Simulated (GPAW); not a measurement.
# Cost against accuracy in the optics of BeTe

Aim: to see which settings the spectrum of BeTe depends on, and what each costs. The cell comes from an older database entry, whose edges can differ from later determinations, mostly by under a per cent.

Main program and level: GPAW 26.7.0; DFT, PBE, plane-wave PAW (GPAW data sets), scalar-relativistic, RPA, optical limit.

Report form: the programs' logs are mostly left out.

The database entry behind the starting cell differs from later determinations by our own check (an axis about 1.5 % short against later determinations), so it need not match the best structure at ambient conditions.

## 1. Starting point

It takes space group F-43m (No. 216, cubic). The conventional cell has a = 5.540 Å, b = 5.540 Å, c = 5.540 Å, α = 90.00°, β = 90.00°, γ = 90.00°. Nearest to Te lie 4 Be at 2.40 Å. Be has 4 Te at 2.40 Å nearest. Farther neighbours and most contacts between anions are not listed.

Coordinates:

```xyz
2
Lattice="0.0000 2.7700 2.7700 2.7700 0.0000 2.7700 2.7700 2.7700 0.0000" Properties=species:S:1:pos:R:3 pbc="T T T"
Te    4.1550    4.1550    4.1550
Be    0.0000    0.0000    0.0000
```

## 2. Bands for the response

At the fixed density, many empty bands are solved on the mesh of the response, since the spectrum sums over them.

This step: DFT, PBE, plane-wave PAW (GPAW data sets), scalar-relativistic, bands at fixed density (GPAW 26.7.0).

nscf.py

```python
from ase.dft.bandgap import bandgap
from gpaw import GPAW, FermiDirac

calc = GPAW('gs.gpw').fixed_density(kpts={'size': (11, 11, 11), 'gamma': True}, nbands=43, convergence={'bands': 37},
                                    occupations=FermiDirac(0.001), txt='nscf.txt')
print('gap (eV)', bandgap(calc, output=None)[0])
print('direct gap (eV)', bandgap(calc, direct=True, output=None)[0])
print('top band over the Fermi level (eV)', min(calc.get_eigenvalues(kpt=k)[36] for k in range(len(calc.get_ibz_k_points()))) - calc.get_fermi_level())
calc.write('full.gpw', mode='all')
```

On the command line:

```console
$ OMP_NUM_THREADS=1 python nscf.py
```

The job ended after 97 s (1 thread of Arm Neoverse V1, shared host; peak memory 0.18 GiB).

This step gave:

| Quantity | Value |
| --- | --- |
| gap on the k-mesh | 1.883 eV |
| direct gap on the mesh | 3.585 eV |

## 3. Dielectric function, RPA

Transitions between filled and empty bands, summed over the zone, give the optical response, so mesh, band count and broadening shape it.

The induced potential is part of this response.

This step: DFT, PBE, plane-wave PAW (GPAW data sets), scalar-relativistic, RPA, optical limit (GPAW 26.7.0).

df.py

```python
from gpaw.response.df import DielectricFunction

df = DielectricFunction('full.gpw', frequencies={'type': 'nonlinear', 'domega0': 0.03, 'omega2': 8},
                        ecut=50,
                        eta=0.15,
                        nbands=37,
                        txt='df.txt')
for direction in ['x']:
    df.get_dielectric_function(xc='RPA', direction=direction, filename=f'df_{direction}.csv')
```

On the command line:

```console
$ OMP_NUM_THREADS=1 python df.py
```

Run time: 6.4 s. Hardware: 1 thread; peak memory 0.19 GiB.

Read-outs, printed or worked out from the files:

```
electronic dielectric constant ε∞, mean over x, y and z (by symmetry where fewer were run) : 7.038
main peak of Im epsilon, first axis                                                        : 5.071 eV
```

The Im ε, E ∥ x has structure finer than the step of the table below, so its rows give means over 0.25 eV, whole bins alone (the curve runs from 0 to 14.0 eV). Peaks (eV: height): 5.077: 21.4, 5.867: 17.5.

Values under the direct gap are tails of Lorentzian lines. Table of Im ε, E ∥ x by photon energy; means over each step:

```
photon energy (eV)  Im ε, E ∥ x
              0.25       0.0154
              0.50       0.0312
              0.75       0.0480
              1.00       0.0664
              1.25       0.0870
              1.50        0.111
              1.75        0.140
              2.00        0.176
              2.25        0.222
              2.50        0.285
              2.75        0.376
              3.00        0.520
              3.25        0.798
              3.50         1.55
              3.75         3.42
              4.00         6.05
              4.25         8.07
              4.50         9.69
              4.75         13.7
              5.00         19.7
              5.25         17.2
              5.50         13.5
              5.75         15.7
              6.00         15.6
              6.25         11.7
              6.50         9.12
              6.75         6.37
              7.00         4.52
              7.25         3.98
              7.50         3.99
              7.75         5.25
              8.00         4.71
              8.25         4.12
              8.50         3.60
              8.75         2.53
              9.00         2.08
              9.25         1.83
              9.50         1.84
              9.75         2.00
             10.00         2.06
             10.25         1.66
             10.50         1.56
             10.75         1.61
             11.00         1.36
             11.25         1.38
             11.50         1.21
             11.75         1.09
             12.00        0.998
             12.25        0.893
             12.50        0.798
             12.75        0.812
             13.00        0.794
             13.25        0.800
             13.50        0.842
             13.75        0.722
```

## 4. Scissors of 0.4 eV

A scissors shift moves all empty bands up rigidly, as a cheap stand-in for the quasiparticle correction.

df.py, as its differences from that of step 3:

```diff
@@ -6,2 +6,3 @@
                         nbands=37,
+                        eshift=0.4,
                         txt='df.txt')
```

On the command line:

```console
$ OMP_NUM_THREADS=1 python df.py
```

Elapsed: 6.2 s, on 1 thread; peak memory 0.19 GiB.

Read-outs, printed or worked out from the files:

| Quantity | Value |
| --- | --- |
| electronic dielectric constant ε∞, mean over x, y and z (by symmetry where fewer were run) | 6.654 |
| main peak of Im epsilon, first axis | 5.469 eV |

The Im ε has structure finer than the step of the table below, so its rows give means over 0.25 eV, whole bins alone (the curve runs from 0 to 14.0 eV). Peaks (eV: height): base run 5.077: 21.4, 5.867: 17.5; scissors of 0.4 eV 5.466: 21.4, 6.282: 17.5.

The runs together. Im ε against photon energy; means over each step:

```
photon energy (eV)  base run  scissors of 0.4 eV
              0.25    0.0154              0.0123
              0.50    0.0312              0.0248
              0.75    0.0480              0.0380
              1.00    0.0664              0.0523
              1.25    0.0870              0.0680
              1.50     0.111              0.0859
              1.75     0.140               0.107
              2.00     0.176               0.132
              2.25     0.222               0.162
              2.50     0.285               0.201
              2.75     0.376               0.252
              3.00     0.520               0.323
              3.25     0.798               0.431
              3.50      1.55               0.613
              3.75      3.42                1.01
              4.00      6.05                2.13
              4.25      8.07                4.49
              4.50      9.69                6.93
              4.75      13.7                8.71
              5.00      19.7                10.8
              5.25      17.2                16.2
              5.50      13.5                20.1
              5.75      15.7                15.3
              6.00      15.6                13.5
              6.25      11.7                16.8
              6.50      9.12                13.9
              6.75      6.37                10.7
              7.00      4.52                8.10
              7.25      3.98                5.44
              7.50      3.99                4.22
              7.75      5.25                3.91
              8.00      4.71                4.41
              8.25      4.12                5.44
              8.50      3.60                4.22
              8.75      2.53                4.15
              9.00      2.08                3.10
              9.25      1.83                2.36
              9.50      1.84                1.91
              9.75      2.00                1.87
             10.00      2.06                1.86
             10.25      1.66                2.14
             10.50      1.56                1.90
             10.75      1.61                1.57
             11.00      1.36                1.63
             11.25      1.38                1.52
             11.50      1.21                1.36
             11.75      1.09                1.34
             12.00     0.998                1.16
             12.25     0.893                1.05
             12.50     0.798               0.976
             12.75     0.812               0.843
             13.00     0.794               0.814
             13.25     0.800               0.806
             13.50     0.842               0.799
             13.75     0.722               0.827
```

ε∞ goes from 7.04 to 6.65 and the main peak goes from 5.07 to 5.47 eV, at about the same cost with the bands' step included (this step alone took 6.2 s, against 6.4 s).

## 5. Scissors of 0.8 eV

df.py, as its differences from that of step 4:

```diff
@@ -6,3 +6,3 @@
                         nbands=37,
-                        eshift=0.4,
+                        eshift=0.8,
                         txt='df.txt')
```

On the command line:

```console
$ OMP_NUM_THREADS=1 python df.py
```

The job ended after 6.3 s (1 thread; peak memory 0.19 GiB).

This step gave:

```
electronic dielectric constant ε∞, mean over x, y and z (by symmetry where fewer were run) : 6.318
main peak of Im epsilon, first axis                                                        : 5.870 eV
```

The Im ε has structure finer than the step of the table below, so its rows give means over 0.5 eV, whole bins alone (the curve runs from 0 to 14.0 eV). Peaks (eV: height): base run 5.08: 21.4, 5.87: 17.5; scissors of 0.8 eV 5.87: 21.4, 6.66: 17.5.

The runs together. The Im ε by photon energy; means over each step:

```
photon energy (eV)  base run  scissors of 0.8 eV
               0.5    0.0313              0.0202
               1.0    0.0666              0.0422
               1.5     0.112              0.0684
               2.0     0.177               0.102
               2.5     0.288               0.151
               3.0     0.535               0.227
               3.5      1.69               0.372
               4.0      5.94               0.775
               4.5      10.0                3.10
               5.0      18.3                7.67
               5.5      14.3                13.0
               6.0      15.1                18.0
               6.5      9.09                15.1
               7.0      4.69                12.7
               7.5      4.21                7.04
               8.0      4.74                4.12
               8.5      3.52                4.88
               9.0      2.09                4.27
               9.5      1.86                2.83
              10.0      2.00                1.92
              10.5      1.59                1.99
              11.0      1.42                1.78
              11.5      1.22                1.59
              12.0     0.999                1.37
              12.5     0.818                1.12
              13.0     0.795               0.926
              13.5     0.814               0.815
```

ε∞ goes from 7.04 to 6.32 and the main peak goes from 5.07 to 5.87 eV, at about the same cost with the bands' step included (this step alone took 6.3 s, against 6.4 s).

## 6. Scissors of 1.2 eV

df.py, as its differences from that of step 5:

```diff
@@ -6,3 +6,3 @@
                         nbands=37,
-                        eshift=0.8,
+                        eshift=1.2,
                         txt='df.txt')
```

On the command line:

```console
$ OMP_NUM_THREADS=1 python df.py
```

Elapsed: 6.6 s, on 1 thread; peak memory 0.19 GiB.

Numbers from this step:

- electronic dielectric constant ε∞, mean over x, y and z (by symmetry where fewer were run): 6.022
- main peak of Im epsilon, first axis: 6.272 eV

The Im ε has structure finer than the step of the table below, so its rows give means over 0.5 eV, whole bins alone (the curve runs from 0 to 14.0 eV). Peaks (eV: height): base run 5.08: 21.4, 5.87: 17.5; scissors of 1.2 eV 6.28: 21.4, 7.10: 17.5.

The runs together. Table of Im ε by photon energy; means over each step:

```
photon energy (eV)  base run  scissors of 1.2 eV
               0.5    0.0313              0.0166
               1.0    0.0666              0.0345
               1.5     0.112              0.0553
               2.0     0.177              0.0813
               2.5     0.288               0.116
               3.0     0.535               0.168
               3.5      1.69               0.253
               4.0      5.94               0.422
               4.5      10.0               0.979
               5.0      18.3                4.04
               5.5      14.3                8.36
               6.0      15.1                15.2
               6.5      9.09                16.6
               7.0      4.69                15.6
               7.5      4.21                11.4
               8.0      4.74                6.13
               8.5      3.52                4.02
               9.0      2.09                5.06
               9.5      1.86                4.07
              10.0      2.00                2.53
              10.5      1.59                1.88
              11.0      1.42                2.05
              11.5      1.22                1.68
              12.0     0.999                1.56
              12.5     0.818                1.35
              13.0     0.795                1.09
              13.5     0.814               0.889
```

ε∞ goes from 7.04 to 6.02 and the main peak goes from 5.07 to 6.27 eV, at about the same cost with the bands' step included (this step alone took 6.6 s, against 6.4 s).

## 7. Scissors of 1.6 eV

df.py, as its differences from that of step 6:

```diff
@@ -6,3 +6,3 @@
                         nbands=37,
-                        eshift=1.2,
+                        eshift=1.6,
                         txt='df.txt')
```

On the command line:

```console
$ OMP_NUM_THREADS=1 python df.py
```

The job ended after 6.3 s (1 thread; peak memory 0.19 GiB).

Read-outs, printed or worked out from the files:

```
electronic dielectric constant ε∞, mean over x, y and z (by symmetry where fewer were run) : 5.758
main peak of Im epsilon, first axis                                                        : 6.669 eV
```

(Part 1 of 2 ends here.)

[Machine, clock and banner lines and Python warnings are left out of the logs.]

[Logs are printed without paths, hosts, clocks, repeated set-up lines and the standing remarks that a program may print on its own settings, such as how far it seeks lower states.]

[Hosts, paths, dates, database ids (printed as entryN), source tags and the programs' standing remarks are cut or masked in the printed files.]
